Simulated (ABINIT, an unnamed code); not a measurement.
# CsPbCl3 (Pm-3m): Bethe-Salpeter spectra with ABINIT, part 3 of 3

Wanted: excitons and ε₂ of CsPbCl3 (Pm-3m), with cost.

ABINIT 10.8.3 and the unnamed code; PBEsol and many-body steps on it, plane waves. Known limits of the many-body steps: not at the basis limit; no spin-orbit coupling; coarse k mesh; bindings not settled in the k mesh.

So far. Step 12 (Empty states on the mesh, 4×4×4 mesh, 43 bands): On this mesh the gap is 2.109 eV.

## (13) Denser, shifted k mesh (4×4×4)

This step: Bethe-Salpeter equation on PBEsol with a scissors shift, plane waves, norm-conserving pseudopotentials.

run.abi

```
acell 3*1.0 Angstrom
rprim 
  5.605000000000 0.000000000000 0.000000000000
  0.000000000000 5.605000000000 0.000000000000
  0.000000000000 0.000000000000 5.605000000000
ntypat 3
znucl 55 82 17
natom 5
typat 1 2 3 3 3
xred 
  0.000000000000 0.000000000000 0.000000000000
  0.500000000000 0.500000000000 0.500000000000
  0.500000000000 0.500000000000 0.000000000000
  0.000000000000 0.500000000000 0.500000000000
  0.500000000000 0.000000000000 0.500000000000
pp_dirpath "pseudos"
pseudos "Cs.upf, Pb.upf, Cl.upf"
ecut 32
ngkpt 4 4 4
nshiftk 1
shiftk 0.11 0.21 0.31
kptopt 3
chksymbreak 0
istwfk *1
occopt 1
irdwfk 1
optdriver 99
bs_calctype 1
mbpt_sciss 1.352 eV
bs_loband 18
nband 36
bs_exchange_term 1
bs_coulomb_term 21
bs_coupling 0
bs_algorithm 2
bs_freq_mesh 0 9 0.05 eV
zcut 0.15 eV
ecuteps 3
ecutwfn 16
inclvkb 2
mdf_epsinf 4.07
irdden 1
bs_haydock_niter 300
bs_haydock_tol -0.02 0
indata_prefix "in"
outdata_prefix "out"
tmpdata_prefix "tmp"
```

Launch:

```
> OMP_NUM_THREADS=1 mpirun -n 4 abinit run.abi > log
```

Numbers of over 12 decimals in the logs are rounded to 6 here.

Output:

```text
.Version 10.8.3 of ABINIT. v10.8.2 released Aug 2026.

 Symmetries : space group Pm -3 m (#221); Bravais cP (primitive cubic)
[... echo of the input left out ...]
== DATASET  1 ==================================================================
-   mpi_nproc: 4, omp_nthreads: 1 (-1 if OMP is not activated)

--- !DatasetInfo
iteration_state: {dtset: 1, }
dimensions: {natom: 5, nkpt: 64, mband: 36, nsppol: 1, nspinor: 1, nspden: 1, mpw: 3688, }
cutoff_energies: {ecut:  16.0, pawecutdg:  -1.0, }
[...]
0.0500   3.6895   0.0026   3.0619   0.0010   3.5272   0.0019
   0.1000   3.6908   0.0052   3.0624   0.0019   3.5281   0.0037
[...]
0.4000   3.7169   0.0214   3.0720   0.0078   3.5468   0.0152
   0.4500   3.7244   0.0243   3.0748   0.0088   3.5522   0.0172

== END DATASET(S) ==============================================================
================================================================================

 -outvars: echo values of variables after computation  --------
           etotal      0.0000000000E+00
            nband          36
             nkpt          64
          spgroup         221
 [... the other variables as echoed above ...]

 Calculation completed.
```

This step gave:

```yaml
direct_gap_of_the_transition_levels: 3.460 eV
transitions_in_the_window: 5760
coulomb_term_of_one_mesh_cell: 0.4480 eV
```

Mean over the three Cartesian directions of q; broadening 0.15 eV; transition window only. Limits: finite bands, cutoff and mesh; no spin-orbit coupling; exciton not shown settled in the k mesh. ε₂ against photon energy; read off at these points:

```csv
photon energy (eV),BSE,no electron-hole interaction,"Kohn-Sham, no shift"
0.00,0,0,0
0.20,0.0075,0.00383,0.0104
0.40,0.0152,0.00773,0.0214
0.60,0.0235,0.0118,0.0336
0.80,0.0326,0.0162,0.0480
1.00,0.0429,0.0209,0.0658
1.20,0.0550,0.0261,0.0899
1.40,0.0698,0.0320,0.126
1.60,0.0886,0.0389,0.188
1.80,0.114,0.0471,0.327
2.00,0.149,0.0572,0.791
2.20,0.202,0.0700,1.30
2.40,0.295,0.0873,1.16
2.60,0.489,0.112,1.63
2.80,1.06,0.151,1.73
3.00,2.75,0.223,2.60
3.05,2.93,0.252,2.99
3.20,2.52,0.401,3.52
3.40,2.97,1.01,3.33
3.60,3.42,1.23,3.28
3.80,4.74,1.27,3.13
3.95,5.85,1.64,3.35
4.00,5.67,1.66,3.36
4.20,4.11,1.85,3.74
4.30,3.76,2.30,3.84
4.40,3.72,2.98,3.58
4.60,3.45,3.49,3.57
4.80,3.93,3.28,3.16
5.00,4.43,3.20,2.99
5.20,3.63,3.24,3.11
5.40,3.18,3.45,2.72
5.60,2.83,3.82,2.45
5.65,2.67,3.85,2.41
5.80,2.36,3.49,2.36
6.00,2.22,3.51,2.38
6.20,1.93,3.12,2.42
6.40,1.79,3.04,2.40
6.60,2.05,3.06,2.25
6.80,2.00,2.63,2.20
7.00,2.00,2.41,2.15
7.20,2.01,2.37,2.17
7.40,1.71,2.40,2.23
7.60,1.91,2.42,2.57
7.80,2.20,2.36,3.16
7.95,2.03,2.26,3.32
8.00,2.04,2.23,3.30
8.20,1.92,2.21,3.00
8.40,2.24,2.14,2.73
8.55,2.64,2.17,2.40
8.60,2.58,2.18,2.32
8.80,2.09,2.30,2.14
9.00,2.12,2.68,1.92
```

## (14) Negative scissors

Edit run.abi of step 13 so:

```diff
@@ -18,6 +18,6 @@
 ecut 32
-ngkpt 4 4 4
+ngkpt 2 2 2
 nshiftk 1
-shiftk 0.11 0.21 0.31
-kptopt 3
+shiftk 0 0 0
+kptopt 1
 chksymbreak 0
@@ -28,18 +28,15 @@
 bs_calctype 1
-mbpt_sciss 1.352 eV
-bs_loband 18
-nband 36
+mbpt_sciss -3.0 eV
+bs_loband 25
+nband 29
 bs_exchange_term 1
-bs_coulomb_term 21
+bs_coulomb_term 11
 bs_coupling 0
-bs_algorithm 2
-bs_freq_mesh 0 9 0.05 eV
+bs_algorithm 1
+bs_freq_mesh 0 2 0.05 eV
 zcut 0.15 eV
-ecuteps 3
+ecuteps 3.6
 ecutwfn 16
 inclvkb 2
-mdf_epsinf 4.07
-irdden 1
-bs_haydock_niter 300
-bs_haydock_tol -0.02 0
+irdscr 1
 indata_prefix "in"
```

Output:

```text
.Version 10.8.3 of ABINIT. v10.8.2 released Aug 2026.

 Symmetries : space group Pm -3 m (#221); Bravais cP (primitive cubic)
================================================================================
 Values of the parameters that define the memory need of the present run
     intxc =       0    ionmov =       0      iscf =       7    lmnmax =       8
     lnmax =       8     mgfft =      40  mpssoang =       4    mqgrid =    3001
     natom =       5  nloc_mem =       1    nspden =       1   nspinor =       1
    nsppol =       1      nsym =      48    n1xccc =    2501    ntypat =       3
    occopt =       1   xclevel =       2
-    mband =          29        mffmem =           1         mkmem =           1
       mpw =        3695          nfft =       64000          nkpt =           4
================================================================================
  Rough estimation (10% accuracy) of disk space for files :
================================================================================

--------------------------------------------------------------------------------
------------- Echo of variables that govern the present computation ------------
--------------------------------------------------------------------------------
 -outvars: echo values of preprocessed input variables --------
            acell      1.8897261259E+00  1.8897261259E+00  1.8897261259E+00 Bohr

     bs_algorithm           1
     bs_freq_mesh      0.00000000E+00  7.34986444E-02  1.83746611E-03 Hartree
        bs_loband          25
      chksymbreak           0
             ecut      1.60000000E+01 Hartree
          ecuteps      3.60000000E+00 Hartree
          ecutwfn      1.60000000E+01 Hartree
-          fftalg         312
           irdscr           1
[...]
q = (  0.000000  1.685756  0.000000) [r.l.u.]
 q = (  0.000000  0.000000  1.685756) [r.l.u.]
 q = (  1.685756  0.000000  0.000000) [r.l.u.]
 q = (  0.000000  1.685756  0.000000) [r.l.u.]
 q = (  0.000000  0.000000  1.685756) [r.l.u.]
 Number of electrons calculated from density =   51.9561; Expected =   52.0000
 average of density, n =  0.043723
 r_s =    1.7609
 omega_plasma =   20.1703 [eV]

. Writing resonant excitonic Hamiltonian on file out_BSR; file size=   0.00 [Gb].
 Direct diagonalization of the resonant excitonic Hamiltonian, Matrix size= 48
. Using LAPACK sequential version.
 Excitonic eigenvalues in eV up to n=   32
  -0.60995  -0.45537  -0.44903  -0.12791  -0.12789  -0.12784   0.53628   0.66994
   0.74465   0.87766   1.01377   1.02891   1.16806   1.16961   1.18251   1.18344
   1.19201   1.19459   1.23613   1.29279   1.35219   2.15269   2.15514   2.15744
   2.22640   2.22862   2.25774   2.37078   2.37124   2.91382   2.91638   2.91689

 First excitonic eigenvalue=   -0.61 [eV]
 Last  excitonic eigenvalue=    4.44 [eV]

 GW  direct gap       0.00  0.00 [eV]
 EXC direct gap       0.13  0.00 [eV]
 EXC binding energy  -0.13  0.00 [eV]

 Excitonic eigenvalues up to the GW energy gap [eV]

 Macroscopic dielectric function:
 omega [eV] <KS_RPA_nlf>  <GW_RPA_nlf>  <BSE>
   0.0000   6.6205   0.0000  16.8536   0.0000  -2.1003   0.0000
   0.0500   6.6233   0.0170  16.6531   3.8627  -2.1483  -0.5377
   0.1000   6.6316   0.0342  15.7095   8.2249  -2.2911  -1.1421
[...]
0.4000   6.8050   0.1483  -6.5907   6.5589   0.7776 -12.5580
   0.4500   6.8566   0.1708  -6.3338   4.4763   5.9214 -14.1552

 Writing KS-RPA macroscopic dielectric function without local fields to file: out_RPA_NLF_MDF
 Writing GW-RPA macroscopic dielectric function without local fields to file: out_GW_NLF_MDF
 Writing EXC Macroscopic dielectric function to file: out_EXC_MDF

--- !ERROR
message: |
    The integral of the imaginary of dielectric function is negative !!!

--- !ERROR
message: |
    The integral of the imaginary of dielectric function is negative !!!

--- from the log ---
The integral of the imaginary of dielectric function is negative !!!
```

The run stopped with an error.

The program's words: The integral of the imaginary of dielectric function is negative !!!

The fault put into this input: negative scissors.

## (15) The runs together

```csv
run,mesh,transitions,broadening (eV),direct gap (eV),lowest state (eV),binding (eV),mesh cell's term (eV),tallest peak (eV),height
excitons,2×2×2,720,0.15,3.150,2.593,0.557,0.455,2.60,33.8
triplet (no exchange term),2×2×2,168,0.15,3.150,2.464,0.686,0.455,-,-
beyond Tamm-Dancoff,2×2×2,168,0.15,3.150,2.600,0.550,0.455,2.60,32.1
model screening,2×2×2,720,0.15,3.150,-,-,0.896,2.30,26.5
"denser, shifted k mesh (4×4×4)",4×4×4,5760,0.15,3.460,-,-,0.448,3.95,5.85
"denser, shifted k mesh (4×4×4)",4×4×4,5760,0.15,3.460,-,-,0.448,3.95,5.85
```

## (16) Summary of results

```yaml
excitons: lowest state 2.593 eV (not settled in the k mesh)
triplet_no_exchange_term: lowest state 2.464 eV (not settled in the k mesh)
beyond_tamm_dancoff: lowest state 2.600 eV (not settled in the k mesh)
model_screening: tallest peak 2.3 eV
denser_shifted_k_mesh_4x4x4: tallest peak 4.0 eV
denser_shifted_k_mesh_4x4x4: tallest peak 4.0 eV
```

In words: On the 2×2×2 mesh the lowest exciton lies at 2.593 eV, 0.557 eV below the direct gap; one cell of the mesh carries a screened Coulomb term of 0.46 eV, so this binding is not shown settled. Triplet (no exchange term), against «excitons (2×2×2)»: the lowest state moves by −0.128 eV (keys changed: bs_loband, nband, bs_exchange_term and bs_freq_mesh). Triplets are dark. Beyond Tamm-Dancoff, against «excitons (2×2×2)»: the lowest state moves by +0.007 eV (keys changed: bs_loband, nband, bs_coupling and bs_freq_mesh). Model screening, against «excitons (2×2×2)»: the tallest peak goes from 2.60 eV to 2.30 eV (keys changed: bs_coulomb_term, bs_algorithm, irdscr, mdf_epsinf, irdden, bs_haydock_niter and bs_haydock_tol). Denser, shifted k mesh (4×4×4), against «model screening (2×2×2)»: the tallest peak goes from 2.30 eV to 3.95 eV (keys changed: ngkpt, shiftk, kptopt and ecuteps). Denser, shifted k mesh (4×4×4), against «denser, shifted k mesh (4×4×4)»: the tallest peak stays. For «beyond Tamm-Dancoff» the program prints the energy to 0.01 eV alone, so further digits and smaller shifts mean nothing. A rigid shift treats all transitions alike. In the G0W0 table the openings from the upper filled bands to the empty bands at the same k run from +1.35 to +1.99 eV (median +1.50), where the shift is +1.35 eV, so peaks stand off by such differences. Lines within a few meV of each other can be one level split by numerical noise, or distinct levels. Screening is static and electronic alone, and only transitions inside the band window count. The 2×2×2 mesh is coarse for this cell, which bears on the long-range parts of exchange and screening. Where an edge is built on 6p states of lead, bismuth or thallium, scalar-relativistic gaps usually stand too wide, by a few tenths to over one eV. The many-body steps are scalar-relativistic: spin-orbit coupling is not in them.

[Paths, hosts, dates, memory and timing lines, banners, echoed tables and standing remarks are left out of the program output.]

[Logs are printed without paths, hosts, clocks, repeated set-up lines and the standing remarks that a program may print on its own settings, such as how far it seeks lower states.]

[Runs of the session that timed out or met a known fault of the program may be left out.]

[Hosts, paths, dates, database ids (printed as entryN), source tags and the programs' standing remarks are cut or masked in the printed files.]

[G0W0 gaps are taken among the corrected bands and points alone; a level outside them can change the order at an edge.]

[Where the unnamed code stands beside ABINIT at settings called matched, ABINIT's density can come from a denser mesh and the files from another edition; pairs whose starting gaps differed by over 0.03 eV were left out, so agreement reads better than it is.]
